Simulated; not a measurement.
**SiC (P6_3mc): Ge_Si, q = −1**

How does the lattice of SiC (P6_3mc) respond to Ge_Si at charge −1, and which states lie at the filling edge? The model is a cell of 108 host atoms with 1 Si taken out and 1 Ge put in.

Method: plane-wave PAW DFT, r2SCAN; relaxation and single points of a defect supercell at fixed charge in a uniform background.

## 1. Set-up

The cell holds 108 atoms: 53 Si, 54 C and 1 Ge. Cell: a = 9.236 Å, b = 9.236 Å, c = 15.108 Å, α = 90.0°, β = 90.0°, γ = 120.0°. It derives from SiC (space group P6_3mc). Nearest the centre at fractional (0.667, 0.667, 0.500): Ge101 at 0.00 Å, C71 at 1.89 Å, C107 at 1.89 Å, C59 at 1.89 Å, C104 at 1.89 Å, Si77 at 3.08 Å, Si53 at 3.08 Å, Si5 at 3.08 Å. The cell carries charge −1.

Known beforehand: the electronic dielectric constant, (7.09, 7.09, 7.35), and the static one, (10.43, 10.43, 10.95), computed on the host (DFPT, PBEsol, on the r2SCAN cell), and a cell off the functional's own equilibrium shifts the ionic part.

The cell's shortest repeat is 9.2 Å.

The total moment is held at 1 μB.

## 2. Relaxing the atoms, r2SCAN

Random displacements of about 0.05 Å break the site symmetry at the start, so that the relaxation can reach a distorted minimum if there is one. Forces are taken at one point at (¼, ¼, ¼). The cell holds 1 electron more than the neutral one, with a uniform background that keeps it neutral on the whole. The electron count is odd, so at least one spin is unpaired; this run locks the moment at 1 μB.

qm1_M1.relax/input.yaml

```yaml
crystal:
  lattice:
    - [9.23599493, 0.0, 0.0]
    - [-4.61799746, 7.99860624, 0.0]
    - [0.0, 0.0, 15.1078644]
  atoms:
    - { symbol: Si, position: [0.11111111, 0.22222222, 0.8329854] }
    - { symbol: Si, position: [0.22222222, 0.11111111, 0.3329854] }
[... 2 atom lines left out ...]
    - { symbol: Si, position: [0.0, 0.0, 0.49972248] }
[... 2 atom lines left out ...]
    - { symbol: C, position: [0.0, 0.0, 0.37436694] }
[... 2 atom lines left out ...]
    - { symbol: C, position: [0.22222222, 0.11111111, 0.54152848] }
[... 2 atom lines left out ...]
    - { symbol: Si, position: [0.22222222, 0.44444444, 0.3329854] }
    - { symbol: Si, position: [0.22222222, 0.44444444, 0.66650102] }
[... 7 atom lines left out ...]
    - { symbol: C, position: [0.22222222, 0.44444444, 0.54152848] }
[... 5 atom lines left out ...]
    - { symbol: Si, position: [0.0, 0.66666667, 0.49972248] }
[... 2 atom lines left out ...]
    - { symbol: C, position: [0.0, 0.66666667, 0.37436694] }
    - { symbol: C, position: [0.11111111, 0.88888889, 0.70799668] }
[... 1 atom line left out ...]
    - { symbol: C, position: [0.22222222, 0.77777778, 0.54152848] }
[... 5 atom lines left out ...]
    - { symbol: Si, position: [0.33333333, 0.0, 0.49972248] }
[... 3 atom lines left out ...]
    - { symbol: C, position: [0.44444444, 0.22222222, 0.70799668] }
[... 1 atom line left out ...]
    - { symbol: C, position: [0.55555556, 0.11111111, 0.54152848] }
[... 2 atom lines left out ...]
    - { symbol: Si, position: [0.55555556, 0.44444444, 0.3329854] }
    - { symbol: Si, position: [0.55555556, 0.44444444, 0.66650102] }
[... 1 atom line left out ...]
    - { symbol: Si, position: [0.33333333, 0.33333333, 0.49972248] }
[... 2 atom lines left out ...]
    - { symbol: C, position: [0.33333333, 0.33333333, 0.37436694] }
    - { symbol: C, position: [0.44444444, 0.55555556, 0.70799668] }
    - { symbol: C, position: [0.55555556, 0.44444444, 0.20799668] }
    - { symbol: C, position: [0.55555556, 0.44444444, 0.54152848] }
[... 2 atom lines left out ...]
    - { symbol: Si, position: [0.55555556, 0.77777778, 0.3329854] }
    - { symbol: Si, position: [0.55555556, 0.77777778, 0.66650102] }
[... 1 atom line left out ...]
    - { symbol: Si, position: [0.33333333, 0.66666667, 0.49972248] }
[... 2 atom lines left out ...]
    - { symbol: C, position: [0.33333333, 0.66666667, 0.37436694] }
    - { symbol: C, position: [0.44444444, 0.88888889, 0.70799668] }
    - { symbol: C, position: [0.55555556, 0.77777778, 0.20799668] }
    - { symbol: C, position: [0.55555556, 0.77777778, 0.54152848] }
[... 2 atom lines left out ...]
    - { symbol: Si, position: [0.88888889, 0.11111111, 0.3329854] }
    - { symbol: Si, position: [0.88888889, 0.11111111, 0.66650102] }
[... 1 atom line left out ...]
    - { symbol: Si, position: [0.66666667, 0.0, 0.49972248] }
[... 2 atom lines left out ...]
    - { symbol: C, position: [0.66666667, 0.0, 0.37436694] }
[... 2 atom lines left out ...]
    - { symbol: C, position: [0.88888889, 0.11111111, 0.54152848] }
[... 2 atom lines left out ...]
    - { symbol: Si, position: [0.88888889, 0.44444444, 0.3329854] }
    - { symbol: Si, position: [0.88888889, 0.44444444, 0.66650102] }
[... 1 atom line left out ...]
    - { symbol: Si, position: [0.66666667, 0.33333333, 0.49972248] }
[... 2 atom lines left out ...]
    - { symbol: C, position: [0.66666667, 0.33333333, 0.37436694] }
    - { symbol: C, position: [0.77777778, 0.55555556, 0.70799668] }
[... 1 atom line left out ...]
    - { symbol: C, position: [0.88888889, 0.44444444, 0.54152848] }
[... 2 atom lines left out ...]
    - { symbol: Si, position: [0.88888889, 0.77777778, 0.3329854] }
    - { symbol: Si, position: [0.88888889, 0.77777778, 0.66650102] }
[... 1 atom line left out ...]
    - { symbol: Ge, position: [0.66666667, 0.66666667, 0.49972248] }
[... 2 atom lines left out ...]
    - { symbol: C, position: [0.66666667, 0.66666667, 0.37436694] }
    - { symbol: C, position: [0.77777778, 0.88888889, 0.70799668] }
    - { symbol: C, position: [0.88888889, 0.77777778, 0.20799668] }
    - { symbol: C, position: [0.88888889, 0.77777778, 0.54152848] }
    - { symbol: C, position: [0.77777778, 0.88888889, 0.04152848] }
  host:
    repeats: [3, 3, 1]
    atoms:
      - { symbol: Si, position: [0.33333333, 0.66666667, 0.8329854] }
      - { symbol: Si, position: [0.66666667, 0.33333333, 0.3329854] }
      # ... 10 more atoms of the perfect host
total_charge: -1
basis:
  ecutwfc: 500
  xc_grid: 2
hamiltonian:
  xc: r2scan
  pseudopotentials: { kind: paw, paw: { folder: soft_1 } }
kpoints:
  mp_grid: { grid: [1, 1, 1], shift: [0.25, 0.25, 0.25] }
magnetization:
  spin_polarized: true
  initial_magnetization: 1
  spin_locking: { lock_magnetization: hard }
scf:
  occupations: { method: fixed }
  max_iter: 60
output:
  forces: true
  charged_corrections:
    epsilon: [7.09, 7.09, 7.35]
    static_epsilon: [10.43, 10.43, 10.95]
    defect_position: [0.666667, 0.666667, 0.499722]
relax:
  f_tol: 0.02
  max_steps: 80
  random_displacement: { amplitude: 0.05, seed: 9774 }
checkpoint:
  write: "../qm1_M1.relax.run"
  compress: false
  write_wavefunctions: true
  write_every: 100000
```

Run with:

```sh
dft run input.yaml --threads 4 --pin off --max-ram 15073MiB --backend cpu --events-out ev --progress --plain --runs-dir out
```

Numbers of over 12 decimals in the logs are rounded to 6 here.

The program printed:

```text
[... repeated set-up lines and file paths are left out, and long positions are rounded to six places ...]
Warning: This run holds its total moment fixed (magnetization.spin_locking.lock_magnetization: hard) and mixes its density by anderson or broyden (scf.mixing.algorithm, typed or taken by auto). [...]
Engine: dft, aarch64-unknown-linux-gnu
Pseudopotentials: kind: paw
Pseudopotential: Si, paw, valence charge 4, recommended cutoff 500 eV (meta_gga), soft_1/Si.paw
Pseudopotential: C, paw, valence charge 4, recommended cutoff 500 eV (meta_gga), soft_1/C.paw
Pseudopotential: Ge, paw, valence charge 14, recommended cutoff 500 eV (meta_gga), soft_1/Ge.paw
Functional definition: r2SCAN
  parameter k0 = 0.174
  parameter k1 = 0.065
  parameter a1 = 4.9479
  exchange = r2scan_x(k0 = k0, k1 = k1, a1 = a1)
  correlation = r2scan_c
Crystal: 108 atoms, lattice volume = 1116.095 Å³
Basis set: ecut = 500 eV, 28399 PW (Γ), exchange–correlation on 144×144×240 points (8 copies of the dense FFT grid, shifted against one another)
Bands: 330, of which v1, the nominal top of the filled ones, is band 222 counted from 1 (221 counted from 0)
Symmetry: 1 space group operations
k-points: 1
Non-local potential: Si, projectors of the file, l = 0: 2, l = 1: 2, l = 2: 1
Non-local potential: C, projectors of the file, l = 0: 2, l = 1: 2, l = 2: 1
Non-local potential: Ge, projectors of the file, l = 0: 2, l = 1: 2, l = 2: 3, l = 3: 1
PAW form: soft (Blöchl's): semilocal exchange-correlation on the pseudo side does not see the compensation charge
PAW frozen core: Si, regenerated for the run's functional (the file was generated under x = pbe(κ = 0.804, μ = 0.219515), c = pbe(β = 0.066725))
PAW frozen core: C, regenerated for the run's functional (the file was generated under x = pbe(κ = 0.804, μ = 0.219515), c = pbe(β = 0.066725))
PAW frozen core: Ge, regenerated for the run's functional (the file was generated under x = pbe(κ = 0.804, μ = 0.219515), c = pbe(β = 0.066725))
PAW one-centre angular grid: Si, 302 points (default); XC on 160 Gauss nodes
PAW one-centre angular grid: C, 302 points (default); XC on 219 of its mesh's 2255 points in the sphere
PAW one-centre angular grid: Ge, 590 points (default); XC on 160 Gauss nodes
Initial density: superposition of atomic densities (chi_scale 0.1, normalization cell)
Starting moments: Σ|m| = 1 μB on 108 of 108 sites
Initial wavefunctions: pseudopotential atomic-orbital guess
Functional: x = r2scan, c = r2scan; τ floored in thin density (d = 2e-4 eV/Å³)
SCF iter   1: F=—  HF=-51854.211887 eV  |F-HF|=—  |Δ(HF+E_count)|=         —  Δρ=7.18e-2 (↑7.12e-2 ↓7.18e-2)  dr2=2.82e2  dr2_τ=7.47e0  dr2_m=4.11e-3  M=1.000 μB ∫|m|=1.001 μB  β_m=1.20  ethr=3.10e-3  ⟨swp⟩=5.0  Hψ=2244  notcnv=0  defer=208
preconditioner: auto → Resta (q_TF=auto, 2.339 Å⁻¹)  ε∞=3.8  [insulator: Δε(μ)=0.080 eV  Ē_g=13.766 eV  n_scr=244 (ndim 8)  ℏωp=23.1 eV  f_vac=0.000  ε∞_Penn≈3.8]
spin=Collinear: Resta preconditioning applied to the charge; magnetization (m = ρ↑ − ρ↓) channel mixes plain (no charge-response kernel on spin).
SCF iter   2: F=—  HF=-51798.716960 eV  |F-HF|=—  |Δ(HF+E_count)|=    5.55e1  Δρ=4.16e-2 (↑4.16e-2 ↓4.16e-2)  dr2=9.21e1  dr2_τ=3.82e-1  dr2_m=1.29e-4  M=1.000 μB ∫|m|=1.092 μB  β_m=1.20  ethr=3.10e-3  ⟨swp⟩=3.0  Hψ=1121  notcnv=0  defer=212  κ⁻¹=1.0e0(r=1)
SCF iter   3: F=—  HF=-51781.574076 eV  |F-HF|=—  |Δ(HF+E_count)|=    1.71e1  Δρ=1.57e-2 (↑1.57e-2 ↓1.57e-2)  dr2=7.58e0  dr2_τ=3.43e-2  dr2_m=1.36e-4  M=1.000 μB ∫|m|=1.169 μB  β_m=1.20  ethr=3.10e-3  ⟨swp⟩=3.0  Hψ=1009  notcnv=0  defer=212  κ⁻¹=6.2e-2(r=2)
SCF iter   4: F=—  HF=-51782.314740 eV  |F-HF|=—  |Δ(HF+E_count)|=   7.41e-1  Δρ=1.04e-2 (↑1.04e-2 ↓1.04e-2)  dr2=2.69e0  dr2_τ=1.47e-2  dr2_m=2.11e-5  M=1.000 μB ∫|m|=1.156 μB  β_m=1.20  ethr=1.71e-3  ⟨swp⟩=3.0  Hψ=932  notcnv=0  defer=213  κ⁻¹=3.3e-3(r=3)
SCF iter   5: F=—  HF=-51782.782561 eV  |F-HF|=—  |Δ(HF+E_count)|=   4.68e-1  Δρ=1.18e-3 (↑1.18e-3 ↓1.11e-3)  dr2=4.54e-2  dr2_τ=7.84e-4  dr2_m=1.19e-4  M=1.000 μB ∫|m|=1.130 μB  β_m=1.20  ethr=6.08e-4  ⟨swp⟩=3.0  Hψ=900  notcnv=0  defer=212  κ⁻¹=4.3e-5(r=4)
SCF iter   6: F=—  HF=-51782.781523 eV  |F-HF|=—  |Δ(HF+E_count)|=   1.04e-3  Δρ=6.66e-4 (↑6.34e-4 ↓6.66e-4)  dr2=1.33e-2  dr2_τ=9.10e-5  dr2_m=5.37e-5  M=1.000 μB ∫|m|=1.141 μB  β_m=1.20  ethr=1.02e-5  ⟨swp⟩=2.0  Hψ=899  notcnv=0  defer=213  κ⁻¹=4.0e-5(r=5)
SCF iter   7: F=—  HF=-51782.784073 eV  |F-HF|=—  |Δ(HF+E_count)|=   2.55e-3  Δρ=3.92e-4 (↑3.86e-4 ↓3.92e-4)  dr2=6.68e-3  dr2_τ=3.25e-5  dr2_m=2.40e-5  M=1.000 μB ∫|m|=1.144 μB  β_m=1.20  ethr=3.01e-6  ⟨swp⟩=2.0  Hψ=899  notcnv=0  defer=213  κ⁻¹=3.7e-6(r=6)
SCF iter   8: F=—  HF=-51782.784439 eV  |F-HF|=—  |Δ(HF+E_count)|=   3.67e-4  Δρ=1.61e-4 (↑1.52e-4 ↓1.61e-4)  dr2=1.84e-3  dr2_τ=4.77e-6  dr2_m=2.47e-5  M=1.000 μB ∫|m|=1.140 μB  β_m=1.20  ethr=1.51e-6  ⟨swp⟩=2.0  Hψ=1107  notcnv=0  defer=213  κ⁻¹=1.7e-6(r=7)
SCF iter   9: F=—  HF=-51782.784744 eV  |F-HF|=—  |Δ(HF+E_count)|=   3.04e-4  Δρ=5.11e-5 (↑5.11e-5 ↓4.97e-5)  dr2=1.75e-4  dr2_τ=4.61e-7  dr2_m=1.23e-6  M=1.000 μB ∫|m|=1.141 μB  β_m=1.20  ethr=4.14e-7  ⟨swp⟩=2.0  Hψ=895  notcnv=0  defer=213  κ⁻¹=3.4e-7(r=8)
SCF iter  10: F=—  HF=-51782.784726 eV  |F-HF|=—  |Δ(HF+E_count)|=   1.77e-5  Δρ=2.69e-5 (↑2.69e-5 ↓2.37e-5)  dr2=7.89e-5  dr2_τ=1.76e-7  dr2_m=1.24e-6  M=1.000 μB ∫|m|=1.140 μB  β_m=1.20  ethr=3.94e-8  ⟨swp⟩=2.0  Hψ=895  notcnv=0  defer=213  κ⁻¹=2.0e-7(r=8)
SCF iter  11: F=—  HF=-51782.784717 eV  |F-HF|=—  |Δ(HF+E_count)|=   9.18e-6  Δρ=1.40e-5 (↑1.40e-5 ↓1.40e-5)  dr2=8.27e-6  dr2_τ=2.87e-8  dr2_m=6.32e-8  M=1.000 μB ∫|m|=1.140 μB  β_m=1.20  ethr=2.26e-9  ⟨swp⟩=2.0  Hψ=1888  notcnv=0  κ⁻¹=7.2e-7(r=8)
SCF iter  12: F=-51782.784715 eV  HF=-51782.784715 eV  |F-HF|=6.02e-7  |Δ(HF+E_count)|=   1.91e-6  Δρ=7.02e-6 (↑7.02e-6 ↓6.75e-6)  dr2=2.01e-6  dr2_τ=9.01e-9  dr2_m=3.47e-8  M=1.000 μB ∫|m|=1.140 μB  ethr=1.87e-9  ⟨swp⟩=3.0  Hψ=1554  notcnv=0
SCF 1 converged in 12 iterations: F = -51782.784715 eV  dr2 = 2.01e-6
  greatest PAW one-centre occupation: 0.998 electrons in one spin orbital (limit 2), on the Ge atom at site 100 (counted from 0), in its partial waves of l = 2
relax step   1: F+E_penalty+E_count = -51782.78471452 eV  Δ(F+E_penalty+E_count) = +0.000e0 eV  max|allowed force component| = 2.399e0 eV/Å  Δτ_max = 0.0000 Å  (12 SCF iters, dr2 threshold 1.00e-5 eV, accepted)
[... the SCF cycles and remarks between the steps are left out from here to the last step ...]
[...]
SCF iter   5: F=—  HF=-51786.479552 eV  |F-HF|=—  |Δ(HF+E_count)|=   4.30e-4  Δρ=6.85e-6 (↑6.37e-6 ↓6.85e-6)  dr2=1.97e-6  dr2_τ=8.37e-9  dr2_m=3.11e-8  M=1.000 μB ∫|m|=1.138 μB  β_m=1.20  ethr=5.89e-9  ⟨swp⟩=2.0  Hψ=882  notcnv=0  defer=208  κ⁻¹=7.7e-3(r=4)
SCF iter   6: F=—  HF=-51786.479552 eV  |F-HF|=—  |Δ(HF+E_count)|=   5.23e-7  Δρ=3.73e-6 (↑3.73e-6 ↓3.67e-6)  dr2=6.39e-7  dr2_τ=1.82e-9  dr2_m=3.05e-9  M=1.000 μB ∫|m|=1.138 μB  β_m=1.20  ethr=4.45e-10  ⟨swp⟩=2.0  Hψ=827  notcnv=0  defer=208  κ⁻¹=8.5e-4(r=5)
SCF iter   7: F=—  HF=-51786.479552 eV  |F-HF|=—  |Δ(HF+E_count)|=   1.50e-7  Δρ=2.23e-6 (↑2.23e-6 ↓1.97e-6)  dr2=1.46e-7  dr2_τ=6.11e-10  dr2_m=6.94e-9  M=1.000 μB ∫|m|=1.138 μB  β_m=1.20  ethr=1.44e-10  ⟨swp⟩=2.0  Hψ=689  notcnv=0  defer=208  κ⁻¹=6.2e-4(r=6)
SCF iter   8: F=—  HF=-51786.479552 eV  |F-HF|=—  |Δ(HF+E_count)|=   6.82e-8  Δρ=9.14e-7 (↑9.14e-7 ↓7.99e-7)  dr2=5.13e-8  dr2_τ=1.33e-10  dr2_m=1.30e-9  M=1.000 μB ∫|m|=1.138 μB  β_m=1.20  ethr=2.26e-11  ⟨swp⟩=4.0  Hψ=1533  notcnv=0  κ⁻¹=6.9e-5(r=7)
SCF iter   9: F=—  HF=-51786.479552 eV  |F-HF|=—  |Δ(HF+E_count)|=   8.84e-9  Δρ=5.82e-7 (↑5.82e-7 ↓4.82e-7)  dr2=1.06e-8  dr2_τ=5.54e-11  dr2_m=5.97e-10  M=1.000 μB ∫|m|=1.138 μB  β_m=1.20  ethr=1.16e-11  ⟨swp⟩=3.0  Hψ=1433  notcnv=0  κ⁻¹=4.2e-5(r=8)
SCF iter  10: F=-51786.479552 eV  HF=-51786.479552 eV  |F-HF|=3.09e-9  |Δ(HF+E_count)|=   5.70e-9  Δρ=2.31e-7 (↑2.31e-7 ↓2.15e-7)  dr2=4.78e-9  dr2_τ=8.13e-12  dr2_m=1.01e-10  M=1.000 μB ∫|m|=1.138 μB  ethr=2.38e-12  ⟨swp⟩=3.0  Hψ=1398  notcnv=0
SCF 5 converged in 10 iterations: F = -51786.479552 eV  dr2 = 4.78e-9
relax step   5: F+E_penalty+E_count = -51786.47955226 eV  Δ(F+E_penalty+E_count) = -8.492e-4 eV  max|allowed force component| = 1.905e-2 eV/Å  Δτ_max = 0.0019 Å  (10 SCF iters, accepted)
NSCF: frozen V_eff on 1 k-points
the band table was solved once a step of the walk had ended and its energy, with any forces and stress, was formed, with the checks that follow a solve (3560 applications of the Hamiltonian). They found nothing against the state; [...]
iter 1 solved again at ethr=1.08e-12 eV; its pass at ethr=3.10e-3 eV (dr2=4.80e-9 eV) is discarded
SCF iter   1: F=—  HF=-51786.479552 eV  |F-HF|=—  |Δ(HF+E_count)|=         —  Δρ=2.30e-7 (↑2.30e-7 ↓2.16e-7)  dr2=4.78e-9  dr2_τ=8.11e-12  dr2_m=1.01e-10  M=1.000 μB ∫|m|=1.138 μB  β_m=1.20  ethr=1.08e-12  ⟨swp⟩=2.0  Hψ=2151  notcnv=0
SCF iter   2: F=-51786.479552 eV  HF=-51786.479552 eV  |F-HF|=6.55e-10  |Δ(HF+E_count)|=  8.73e-11  Δρ=1.59e-7 (↑1.59e-7 ↓1.48e-7)  dr2=1.75e-9  dr2_τ=3.48e-12  dr2_m=8.23e-12  M=1.000 μB ∫|m|=1.138 μB  ethr=1.08e-12  ⟨swp⟩=2.0  Hψ=1060  notcnv=0
SCF 6 converged in 2 iterations: F = -51786.479552 eV  dr2 = 1.75e-9
NSCF: frozen V_eff on 1 k-points
the band table was solved once a step of the walk had ended and its energy, with any forces and stress, was formed, with the checks that follow a solve (2141 applications of the Hamiltonian). They found nothing against the state; [...]
SCF converged after 2 iterations
Stability not checked: this state was not tested for a lower state beside it, because the mixer in use, unlike msr1, does not test its closes by its own steps (another_mixer; see scf.mixing.algorithm and scf.lower_state_search)
Magnetization: 1.0000 μB (222.0000 up, 221.0000 down)
Absolute magnetization: 1.1417 μB (∫|ρ↑−ρ↓|, with the PAW one-centre terms)
Spin contamination: 0.0007 ħ² per cell (⟨S²⟩ above its minimum at these occupations)
Per-site moments (μB) at R_I (Å): [(0.00149209, 0.776258), (0.00184442, 0.776585), (0.00300676, 0.776673), [... 105 left out ...]
Free energy (F): -51786.479552 eV
Harris-Foulkes:  -51786.479552 eV  (|F-HF|=6.55e-10)
Internal energy: -51786.479552 eV  (E = F + TS)
E sigma→0 (E₀):  -51786.479552 eV
Fermi energy:    12.216277 (↑ 12.216277, ↓ 9.184694) eV
--- Per-component energies (eV) ---
  E_band       = 1249.430955
  E_kinetic    = 7280.914966
  E_local      = -7973.074411  (includes V_loc(G=0)·N_el)
  E_nonlocal   = 2583.869298
  E_hartree    = 3134.316866
  E_xc         = -5502.691574
  E_vxc        = -6396.190842  (∫ρ·V_xc dr)
  E_paw        = -34986.872903  (= ΣΔE_a)
  E_vpaw       = -813.121641  (= ΣTr[D̂ρ^β])
  E_aug_tail   = 0.000777  (compensation charges beyond the density's cutoff)
  E_vtau       = 298.399275  (kinetic-family band-sum trace: ∫τ·v_τ [+ j·A + Jᵃ·Aᵃ] dr)
  E_ewald      = -16316.468066
  E_core_change = -6.474505  (= ΣΔE_core)
  E_smearing   = -0.000000  (= −TS)
  E_closure    = -0.000000  (closes the sum)
  E_deformation_potential = -18.142612  (in the stress; not in F)
  Σ components = -51786.479552   (vs F -51786.479552, Δ=0.00e0)
--- Forces (eV/Å), atoms counted from 1 ---
  atom   1  Si    -0.00867589     0.00645327    -0.00720310
  atom   2  Si     0.00881852    -0.00634230     0.00007093
  [... 2 atoms left out ...]
  atom   5  Si     0.00612691    -0.00558667     0.00792262
  [... 23 atoms left out ...]
  atom  29  Si    -0.00041297     0.00087251     0.00144712
  [... 23 atoms left out ...]
  atom  53  Si     0.00687719    -0.00134575     0.01180552
  [... 5 atoms left out ...]
  atom  59  C      0.00209363     0.00275438    -0.00853762
  [... 5 atoms left out ...]
  atom  65  Si    -0.00929493     0.00221753    -0.00317762
  [... 5 atoms left out ...]
  atom  71  C     -0.00062129    -0.00028018    -0.00213508
  [... 5 atoms left out ...]
  atom  77  Si    -0.00669454     0.00254053    -0.00449778
  [... 23 atoms left out ...]
  atom 101  Ge     0.00225941    -0.00259772     0.00864101
  [... 2 atoms left out ...]
  atom 104  C      0.00130757     0.00285472    -0.00337864
  [... 2 atoms left out ...]
  atom 107  C     -0.00541336    -0.00790470    -0.00810499
  [... 1 atom left out ...]
  max |Σ_I F_I| component: 7.83e-2 eV/Å
--- Charged-cell corrections in eV (Makov–Payne, q = -1.000 e, ε = [10.430, 10.430, 10.950]) ---
  F (periodic)     = -51786.479552  (uncorrected; the corrections below are reported, never added to it)
  E_corr1          = +0.166523  (monopole, q²α_M/2ε̄L, of the cell on which ε is isotropic)
  F Makov-Payne    = -51786.313030  (F + E_corr1; no measured alignment; for a localised charge, not one spread in a band: unchecked)
  no potential alignment in this run, which stands beside a crystal: run the host's input off dft write-host-input, and read the two finished runs by dft place-levels (neither reads a slab, a wire or a sheet, whose cell leaves a vacuum)
--- Band table (eV) ---
  k-point 0 ↑: bands = ["-14.9609", "-14.9563", "-14.9521", "-14.8836", [... 322 left out ...] "18.1526", "18.1779", "18.1939", "18.2726"]
  k-point 0 ↓: bands = ["-14.9598", "-14.9537", "-14.9514", "-14.8824", [... 322 left out ...] "18.1703", "18.1963", "18.2128", "18.2938"]
--- Relaxed structure (5 steps of the walk, 5 accepted, 0 SCFs on fresh bases) ---
  F+E_penalty+E_count = -51786.47955226 eV   max|allowed force component| = 1.905e-2 eV/Å
  atoms:
    - { symbol: Si, position: [0.111820, 0.221221, 0.832762] }
    - { symbol: Si, position: [0.219795, 0.111280, 0.332672] }
    [... 2 atoms left out ...]
    - { symbol: Si, position: [-0.000393, 0.001057, 0.499690] }
    [... 23 atoms left out ...]
    - { symbol: Si, position: [-0.000253, 0.666908, 0.499854] }
    [... 23 atoms left out ...]
    - { symbol: Si, position: [0.330509, 0.331980, 0.499666] }
    [... 5 atoms left out ...]
    - { symbol: C, position: [0.549840, 0.436183, 0.543203] }
    [... 5 atoms left out ...]
    - { symbol: Si, position: [0.330944, 0.666921, 0.499727] }
    [... 5 atoms left out ...]
    - { symbol: C, position: [0.550769, 0.781211, 0.543174] }
    [... 5 atoms left out ...]
    - { symbol: Si, position: [0.664777, 0.000794, 0.499727] }
    [... 23 atoms left out ...]
    - { symbol: Ge, position: [0.665191, 0.666422, 0.499632] }
    [... 2 atoms left out ...]
    - { symbol: C, position: [0.664076, 0.666836, 0.369978] }
    [... 2 atoms left out ...]
    - { symbol: C, position: [0.895500, 0.781789, 0.543223] }
    [... 1 atom left out ...]
```

Run time: 7.2 min. Hardware: 4 threads of Arm Neoverse V1, shared host; peak memory 5.4 GiB; 29 min of CPU time.

(Part 1 of 2 ends here.)

[Logs are printed without paths, hosts, clocks, repeated set-up lines and the standing remarks that a program may print on its own settings, such as how far it seeks lower states.]

[Hosts, paths, dates, database ids (printed as entryN), source tags and the programs' standing remarks are cut or masked in the printed files.]

[A defect's name tells the site on which it was built; relaxed atoms can leave that site.]

[For some hosts the program warned that the k-mesh of the response run may be too coarse for force constants and the static dielectric constant; such warnings are not shown here.]
